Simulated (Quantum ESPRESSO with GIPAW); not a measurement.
# How 177Hf shifts follow the surroundings

All values are calculated: GIPAW with PBEsol, plane-wave PAW files from pslibrary 1.0.0 recipes, without spin-orbit coupling and without the macroscopic shape term, which differs by a few ppm between crystals (Quantum ESPRESSO with GIPAW, a patched development version). 

Some cells are computed entries of the Materials Project and may be hypothetical forms.

One Hf site from each crystal (a cation's neighbours lie within 1.2 to 1.3 times its shortest bond, with room for larger anions, an anion's are the cations that count it, and covalent partners count by their radii):

```tsv
crystal	space group	surroundings	neighbours	mean bond (Å)	σ_iso (ppm)	span (ppm)
HfO2	Fm-3m	HfO8	8	2.157	5363	0
HfO2	Pnma	HfO9	9	2.229	5048	483
HfO2	P2_12_12	HfO7	7	2.146	4943	863
HfO2	Pbca	HfO7	7	2.143	4926	425
HfO2	P4_2/mnm	HfO6	6	2.079	4905	682
SrHfO3	I4/mcm	HfO6	6	2.065	4569	27
```

Ranges by kind of site: O7: 4926 to 4943 ppm (2 sites); O6: 4569 to 4905 ppm (2 sites).

Among the sites bound to O alone, mean σ_iso rises by 197 ppm as the coordination number goes from 6 to 7.

**Question.** Estimate the values for two more sites:

```tsv
crystal	space group	surroundings	neighbours	mean bond (Å)
HfSiO4	I4_1/amd	HfO8	8	2.177
HfO2	P4_2/nmc	HfO8	8	2.212
```

Calculated:

```tsv
crystal	space group	surroundings	neighbours	mean bond (Å)	σ_iso (ppm)	span (ppm)
HfSiO4	I4_1/amd	HfO8	8	2.177	5282	604
HfO2	P4_2/nmc	HfO8	8	2.212	4978	437
```

HfSiO4 (I4_1/amd) differs by 80 ppm from the one listed site of the same kind. HfO2 (P4_2/nmc) differs by 384 ppm from the one listed site of the same kind.

Wall times in the study that this comes from, which may hold more runs than are used here (PBEsol, cutoff 55 Ry), on shared hosts:

| program | run | formula | atoms | k-mesh | hardware | runs | wall time |
| --- | --- | --- | --- | --- | --- | --- | --- |
| Quantum ESPRESSO's pw.x | SCF | HfO2 | 12 | 4×4×4 to 4×7×4 | 4 MPI ranks of Arm Neoverse V1 | 2 | 98 s to 2.2 min each |
| Quantum ESPRESSO's gipaw.x | NMR shieldings | HfO2 | 12 | 4×4×4 to 4×7×4 | 4 MPI ranks of Arm Neoverse V1 | 2 | 10 to 19 min each |
| Quantum ESPRESSO's pw.x | SCF | HfSiO4 | 12 | 4×4×4 | 8 MPI ranks of Arm Neoverse V2 | 1 | 77 s |
| Quantum ESPRESSO's gipaw.x | NMR shieldings | HfSiO4 | 12 | 4×4×4 | 8 MPI ranks of Arm Neoverse V2 | 1 | 7.3 min |
| Quantum ESPRESSO's pw.x | SCF | HfO2 | 3 | 7×7×7 | 4 MPI ranks of Arm Neoverse V2 | 1 | 11 s |
| Quantum ESPRESSO's gipaw.x | NMR shieldings | HfO2 | 3 | 7×7×7 | 4 MPI ranks of Arm Neoverse V2 | 1 | 37 s |
| Quantum ESPRESSO's pw.x | SCF | HfO2 | 6 | 4×4×6 | 4 MPI ranks of Arm Neoverse V1 | 1 | 84 s |
| Quantum ESPRESSO's gipaw.x | NMR shieldings | HfO2 | 6 | 4×4×6 | 4 MPI ranks of Arm Neoverse V1 | 1 | 6.3 min |
| Quantum ESPRESSO | SCF | HfO2 | 6 | 5×5×4 | 4 MPI ranks of Arm Neoverse V2 | 1 | 28 s |
| Quantum ESPRESSO's gipaw.x | NMR shieldings | HfO2 | 6 | 5×5×4 | 4 MPI ranks of Arm Neoverse V2 | 1 | 93 s |
| Quantum ESPRESSO's pw.x | SCF | HfO2 | 24 | 4×2×4 | 4 MPI ranks of Arm Neoverse V2 | 1 | 3.3 min |
| Quantum ESPRESSO's gipaw.x | NMR shieldings | HfO2 | 24 | 4×2×4 | 4 MPI ranks of Arm Neoverse V2 | 1 | 26 min |
| Quantum ESPRESSO | SCF | SrHfO3 | 10 | 5×5×5 | 4 MPI ranks of Arm Neoverse V2 | 1 | 3.7 min |
| Quantum ESPRESSO's gipaw.x | NMR shieldings | SrHfO3 | 10 | 5×5×5 | 4 MPI ranks of Arm Neoverse V2 | 1 | 20 min |

Each time is that of one step. Some steps read the files of earlier runs, which need not all be listed here.

[Logs are printed without paths, hosts, clocks, repeated set-up lines and the standing remarks that a program may print on its own settings, such as how far it seeks lower states.]

[Hosts, paths, dates, database ids (printed as entryN), source tags and the programs' standing remarks are cut or masked in the printed files.]

[This study's Quantum ESPRESSO runs used a patched development version (8.0dev).]
